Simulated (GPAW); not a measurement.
## CrClO: exchange couplings by hand from total energies

Aim: get Heisenberg couplings of CrClO from the energies of collinear orders, with pencil and paper, and test them on an order left out of the fit.

Program: GPAW 26.7.0. Level of theory: PBE with U = 3.5 eV on Cr d; plane waves with GPAW's PAW setups, scalar-relativistic. Results are calculated unless marked as measured.

## Step 1: Starting point

The structure is orthorhombic, space group Pmmn (No. 59). The conventional cell has a = 3.190 Å, b = 3.867 Å, c = 7.952 Å, α = 90.00°, β = 90.00°, γ = 90.00°. Nearest to Cr lie 4 O at 1.98 to 2.03 Å and 2 Cl at 2.32 Å. Nearest to Cl lie 2 Cr at 2.32 Å. O has 4 Cr at 1.98 to 2.03 Å nearest. Farther neighbours and most contacts between anions are not listed.

Structure file:

```
Cr Cl O
1.0
     3.19008    0.00000    0.00000
     0.00000    3.86656    0.00000
     0.00000    0.00000    7.95246
Cr Cl O
2 2 2
Cartesian
  0.0000 0.0000 0.8433
  1.5950 1.9333 7.1092
  0.0000 1.9333 5.4190
  1.5950 0.0000 2.5335
  1.5950 0.0000 7.5375
  0.0000 1.9333 0.4150
```

The cell comes from a database of computed structures and need not be the stable phase.

## Step 2: The parallel order

All energies count from this run. A Hubbard term is added for the open shell, at a value in common use.

order1.py

```python
import json
import numpy as np
from ase import Atoms
from ase.parallel import paropen, parprint
from gpaw import GPAW

atoms = Atoms(['Cr', 'Cr', 'Cl', 'Cl', 'O', 'O'],
    cell=[[3.19007562, 0.0, 0.0],
         [0.0, 3.86656054, 0.0],
         [0.0, 0.0, 7.95246044]],
    scaled_positions=[[0.0, 0.0, 0.10604032],
         [0.5, 0.5, 0.89395968],
         [0.0, 0.5, 0.68142194],
         [0.5, 0.0, 0.31857806],
         [0.5, 0.0, 0.9478179],
         [0.0, 0.5, 0.0521821]],
    pbc=True,
    magmoms=[3.0, 3.0, 0.0, 0.0, 0.0, 0.0])
atoms.calc = GPAW(mode={'name': 'pw', 'ecut': 700},
    xc='PBE',
    kpts={'size': (8, 6, 4), 'gamma': True},
    occupations={'name': 'fermi-dirac', 'width': 0.05},
    convergence={'density': 1e-05, 'energy': 1e-05},
    maxiter=200,
    setups={'Cr': ':d,3.5'},
    symmetry={'tolerance': 1e-4},
    txt='order1.txt')
e = atoms.get_potential_energy(force_consistent=True)
res = {'free_energy': e, 'energy_sigma0': atoms.get_potential_energy(), 'fermi_energy': atoms.calc.get_fermi_level()}
res['moments'] = atoms.get_magnetic_moments().tolist()
res['total'] = atoms.get_magnetic_moment()
parprint('site moments (muB):', np.round(res['moments'], 3))
parprint(f"total moment: {res['total']:.3f} muB")
parprint(f'free energy: {e:.6f} eV')
atoms.calc.write('order1.gpw')
n = atoms.calc.get_pseudo_density()
up, down = (atoms.calc.get_pseudo_density(spin=i) for i in (0, 1))
np.savez('grids.npz', density=n, spin=up - down)
with paropen('results.json', 'w') as f:
    json.dump(res, f)
```

Started as:

```console
$ OMP_NUM_THREADS=1 mpirun -n 4 gpaw python order1.py > order1.log
```

Numbers of over 12 decimals in the logs are rounded to 6 here.

The log of the run:

```text
site moments (muB): [ 2.891  2.891 -0.017 -0.017 -0.031 -0.031]
total moment: 6.000 muB
free energy: -40.502566 eV

--- order1.txt ---
Input parameters:
  mode=PW(ecut=700),
  convergence={'density': 1e-05, 'energy': 1e-05},
  kpts=MonkhorstPack(size=(8, 6, 4), gamma=True),
  maxiter=200,
  occupations=Occupations(name='fermi-dirac', width=0.05),
  setups={'Cr': ':d,3.5'},
  symmetry=Symmetry(tolerance=0.0001),
[...]
|         25 |         6.392 |     0.000 |         8.351 |     0.000 |
|         26 |         9.151 |     0.000 |         9.487 |     0.000 |
|        ... |               |           |               |           |
|         30 |        13.231 |     0.000 |        13.935 |     0.000 |

Gap: 2.537 eV
Transition (v -> c):
  (s=0, k=2, n=21, [0.00, 0.00, 0.50]) -> (s=0, k=26, n=22, [0.25, 0.00, 0.50])
Direct/indirect transitions are different
Direct gap: 2.696 eV
Transition at: (s=0, k=2, n=21, [0.00, 0.00, 0.50])

[key lines of the parts left out:]
Free energy:     -40.502566
Converged in 15 steps
dipole moment: (-28.693562, -34.778296, 0.000099)  # |e|*Ang
Fermi level: 4.061
```

Elapsed: 65 s, on 4 MPI ranks of Intel Xeon Platinum 8375C at 2.90GHz (Ice Lake), shared host; peak memory 1.2 GiB; 4.3 min of CPU time.

Spin moment in the augmentation sphere by atom:

```tsv
atom	spin moment in the augmentation sphere (μB)
Cr1	2.89
Cr2	2.89
Cl3	-0.02
Cl4	-0.02
O5	-0.03
O6	-0.03
```

This step gave:

```
magnetization : 6 μB
final state   : ferromagnetic
```

After 15 cycles the largest moment stands at 2.89 μB.

## Step 3: The orders used for the fit

The other orders were run with the same settings, on meshes that hold the same points. Free energies (smearing 0.05 eV, its entropy term included) are divided by the number of Cr atoms; q is in fractions of the reciprocal vectors of the first run's cell.

```tsv
order	atoms	mesh	free energy (eV)	eV per Cr	largest moment (μB)
F ++	6	8×6×4	-40.5026	-20.2513	2.89
AF +-	6	8×6×4	-40.4775	-20.2387	2.87
AF q=(1/2,0,0) +-+-	12	4×6×4	-80.9595	-20.2399	2.87
```

## Step 4: Counting neighbours

With E = −Σ J e_i·e_j over ordered pairs of unit vectors, turning a neighbour from parallel to opposed costs 2J a Cr atom. So an order lies 2 Σ n J over the parallel one, n being the opposed neighbours in each shell.

```tsv
shell	distance (Å)	neighbours	opposed in AF +-	opposed in AF q=(1/2,0,0) +-+-	opposed in AF q=(0,1/2,0) +-+-
J1	3.02	4	4	2	2
J2	3.19	2	0	2	0
J3	3.87	2	0	0	2
```

Only J1 and J2 are kept.

## Step 5: Solving

```
2 × 4 × J1 = +12.54 meV    (AF +-)
2 × 2 × J1 + 2 × 2 × J2 = +11.40 meV    (AF q=(1/2,0,0) +-+-)
J1 = +1.57 meV
J2 = +1.28 meV
```

## Step 6: The test

The couplings now give the orders that were left out:

```
2 × 2 × (+1.57) = +6.28 meV    (AF q=(0,1/2,0) +-+-)
```

The runs themselves:

```tsv
order	atoms	mesh	free energy (eV)	eV per Cr	largest moment (μB)	over the parallel order (meV)	foretold (meV)
AF q=(0,1/2,0) +-+-	12	8×3×4	-80.9162	-20.2290	2.86	+22.24	+6.28
```

## Step 7: Results

| Item | Value |
| --- | --- |
| J1 (Cr–Cr at 3.02 Å) | 1.57 meV |
| J2 (Cr–Cr at 3.19 Å) | 1.28 meV |
| largest miss on the orders left out | 16 meV |

In words: The model misses the order left out by 16 meV, 72 % of the span of the orders, so it fails: these couplings alone don't describe the crystal. The first dropped shell that the test feels is J3 at 3.87 Å. The site moments spread by 1.1 % over the orders. The couplings are effective ones: further shells with opposed neighbours are folded into them or show in the miss. No mean-field temperature is given: it needs a model that holds, an unfrustrated order and couplings in all three dimensions.

[Logs and program files are shortened in this print: banners, set-up blocks, solver, clock and traceback lines can be left out without a mark of their own.]

[Logs are printed without paths, hosts, clocks, repeated set-up lines and the standing remarks that a program may print on its own settings, such as how far it seeks lower states.]

[Hosts, paths, dates, database ids (printed as entryN), source tags and the programs' standing remarks are cut or masked in the printed files.]

[Where a cell is said to come from a database of computed structures, the database is the Materials Project.]
